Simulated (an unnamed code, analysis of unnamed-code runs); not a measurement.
# Migration in BaSnF6 (R-3): V_F hop (2.7 Å), charge 0, part 2 of 4

How high is the barrier when F changes place in BaSnF6 (R-3)? The case: V_F hop (2.7 Å), charge 0, in a cell of 64 host atoms with 1 F taken out.

unnamed code; plane-wave PAW DFT, PBEsol; nudged elastic band between two relaxed defect structures.

So far: The starting structure; Relaxation of the start point, charge 0.

**3. Relaxation of the end point, charge 0**

Level of this step: plane-wave PAW DFT, PBEsol; relaxation of all atoms of a defect supercell (unnamed code).

The end point is relaxed in the same cell and settings, so that the two energies compare. Atoms more than 3.2 Å from the middle of the hop start where the first relaxation left them, the nearer ones on or close to their ideal places, with small random displacements.

File q0_M1.end/input.yaml:

```yaml
crystal:
  lattice:
    - [7.42103056, 4.28453396, 4.90544126]
    - [-7.42103056, 4.28453396, 4.90544126]
    - [0.0, -8.56906801, 4.90544117]
  atoms:
    - { symbol: Ba, position: [-0.0027404, -0.00324395, 0.00371243] }
    - { symbol: Sn, position: [0.25143167, 0.25164529, 0.24923798] }
[... 4 atom lines left out ...]
    - { symbol: F, position: [0.37756406, 0.4160222, 0.21930815] }
[... 30 atom lines left out ...]
    - { symbol: F, position: [0.70497408, 0.38802642, 0.39989834] }
    - { symbol: F, position: [0.87068991, 0.41489073, 0.21572511] }
    - { symbol: F, position: [0.58616021, 0.29091851, 0.12254164] }
[... 5 atom lines left out ...]
    - { symbol: F, position: [0.71419184, 0.3704711, 0.91101302] }
[... 2 atom lines left out ...]
    - { symbol: Ba, position: [0.5, 0.5, 0.0] }
    - { symbol: Sn, position: [0.75, 0.75, 0.25] }
    - { symbol: F, position: [0.635119, 0.58194, 0.284689] }
    - { symbol: F, position: [0.91489073, 0.71572511, 0.37068991] }
    - { symbol: F, position: [0.72064329, 0.88406051, 0.42046952] }
    - { symbol: F, position: [0.86247312, 0.90428876, 0.20940044] }
    - { symbol: F, position: [0.58510927, 0.78427489, 0.12931009] }
[... 7 atom lines left out ...]
    - { symbol: F, position: [0.58136834, 0.78263858, 0.62713315] }
basis:
  ecutwfc: 420
  xc_grid: 2
hamiltonian:
  xc: pbesol
kpoints:
  mp_grid: { grid: [1, 1, 1], shift: [0.25, 0.25, 0.25] }
magnetization:
  spin_polarized: true
  initial_magnetization: 1
  spin_locking: { lock_magnetization: hard }
scf:
  occupations: { method: fixed }
  max_iter: 150
output:
  forces: true
relax:
  f_tol: 0.02
  max_steps: 70
  random_displacement: { amplitude: 0.01, seed: 8669 }
```

Run with:

```sh
$ dft run input.yaml --threads 8 --pin off --max-ram 26378MiB --backend cpu --events-out ev --progress --plain --runs-dir out
```

Numbers of over 12 decimals in the logs are rounded to 6 here.

The log of the run:

```text
[...]
Crystal: 63 atoms, lattice volume = 935.830 Å³
Basis set: ecut = 420 eV, 18341 PW (Γ), exchange–correlation on 144×144×144 points (8 copies of the dense FFT grid, shifted against one another)
Bands: 324, of which v1, the nominal top of the filled ones, is band 261 counted from 1 (260 counted from 0)
Symmetry: 1 space group operations
k-points: 1
[...]
Starting moments: Σ|m| = 1 μB on 63 of 63 sites
[...]
SCF iter   1: F=—  HF=-132216.547945 eV  |F-HF|=—  |Δ(HF+E_count)|=         —  Δρ=5.50e-2 (↑5.49e-2 ↓5.50e-2)  dr2=9.96e1  dr2_m=1.50e-1  M=1.000 μB ∫|m|=1.080 μB  β_m=0.30  ethr=3.10e-3  ⟨swp⟩=8.0  Hψ=2472  notcnv=0  defer=120
[...]
[... 8 atoms left out ...]
  max |Σ_I F_I| component: 7.75e-5 eV/Å
--- Relaxed structure (6 steps of the walk, 6 accepted, 0 SCFs on fresh bases) ---
  F+E_penalty+E_count = -132181.77492457 eV   max|allowed force component| = 1.226e-2 eV/Å
  atoms:
    - { symbol: Ba, position: [-0.000292, 0.001513, 0.002604] }
    - { symbol: Sn, position: [0.250217, 0.249292, 0.252209] }
    [... 35 atoms left out ...]
    - { symbol: F, position: [0.717062, 0.375159, 0.412053] }
    - { symbol: F, position: [0.861255, 0.424852, 0.202180] }
    - { symbol: F, position: [0.580560, 0.284248, 0.125160] }
    [... 5 atoms left out ...]
    - { symbol: F, position: [0.720385, 0.378126, 0.915279] }
    [... 2 atoms left out ...]
    - { symbol: Ba, position: [0.487801, 0.498050, -0.000283] }
    - { symbol: Sn, position: [0.757606, 0.745392, 0.239824] }
    - { symbol: F, position: [0.625734, 0.576075, 0.271773] }
    - { symbol: F, position: [0.921057, 0.721173, 0.383326] }
    [... 1 atom left out ...]
    - { symbol: F, position: [0.877104, 0.928155, 0.220760] }
    - { symbol: F, position: [0.582437, 0.776758, 0.116344] }
    [... 8 atoms left out ...]
[key lines of the parts left out:]
SCF converged after 7 iterations
Magnetization: 1.0000 μB (261.0000 up, 260.0000 down)
Free energy (F): -132181.774925 eV
Fermi energy:    6.537821 (↑ 6.537821, ↓ 3.406479) eV
```

The job ended after 91 s (8 threads of Arm Neoverse V1, shared host; peak memory 2.9 GiB).

Relaxation path:

```csv
step,energy less that of the first step (eV),largest force component (eV/Å)
1,0.0000,2.1504
2,-0.6517,0.7333
3,-0.8092,0.3871
4,-0.8781,0.1501
5,-0.8917,0.0253
6,-0.8935,0.0123
```

The atoms that moved most (Å, from the sites as typed, ahead of the random displacement):

| atom | dx | dy | dz | length |
| --- | --- | --- | --- | --- |
| F54 | -0.068 | 0.068 | 0.245 | 0.263 |
| F53 | 0.078 | 0.015 | -0.235 | 0.248 |
| F60 | -0.005 | -0.243 | -0.015 | 0.244 |
| F38 | 0.186 | -0.107 | 0.056 | 0.221 |
| Ba56 | 0.027 | 0.195 | 0.022 | 0.198 |
| F39 | -0.144 | 0.119 | -0.064 | 0.197 |
| Ba17 | 0.174 | 0.054 | -0.017 | 0.182 |
| F21 | -0.149 | -0.068 | 0.029 | 0.166 |

Neighbours of F51 at the end:

```csv
atom,distance (Å)
Sn50,2.066
F55,2.702
F38,2.742
F7,2.786
Ba56,2.796
Ba49,2.812
F21,2.835
F53,2.929
```

This step gave:

| Property | Result |
| --- | --- |
| free energy | -132181.7749 eV |
| total moment | 1 μB |
| integral of the absolute spin density | 1.048 μB |
| spin contamination | 0.001297 |
| r.m.s. move of the farther half of the atoms | 0.04631 Å |
| largest move from the ideal geometry of this structure, a common shift of the far atoms taken out | 0.2396 Å |

The relaxation gained 0.894 eV and ended with a largest force component of 0.012 eV/Å. The end lies within 1 meV of the start.

[end of part 2 of 4]

[Logs are printed without paths, hosts, clocks, repeated set-up lines and the standing remarks that a program may print on its own settings, such as how far it seeks lower states.]

[Hosts, paths, dates, database ids (printed as entryN), source tags and the programs' standing remarks are cut or masked in the printed files.]
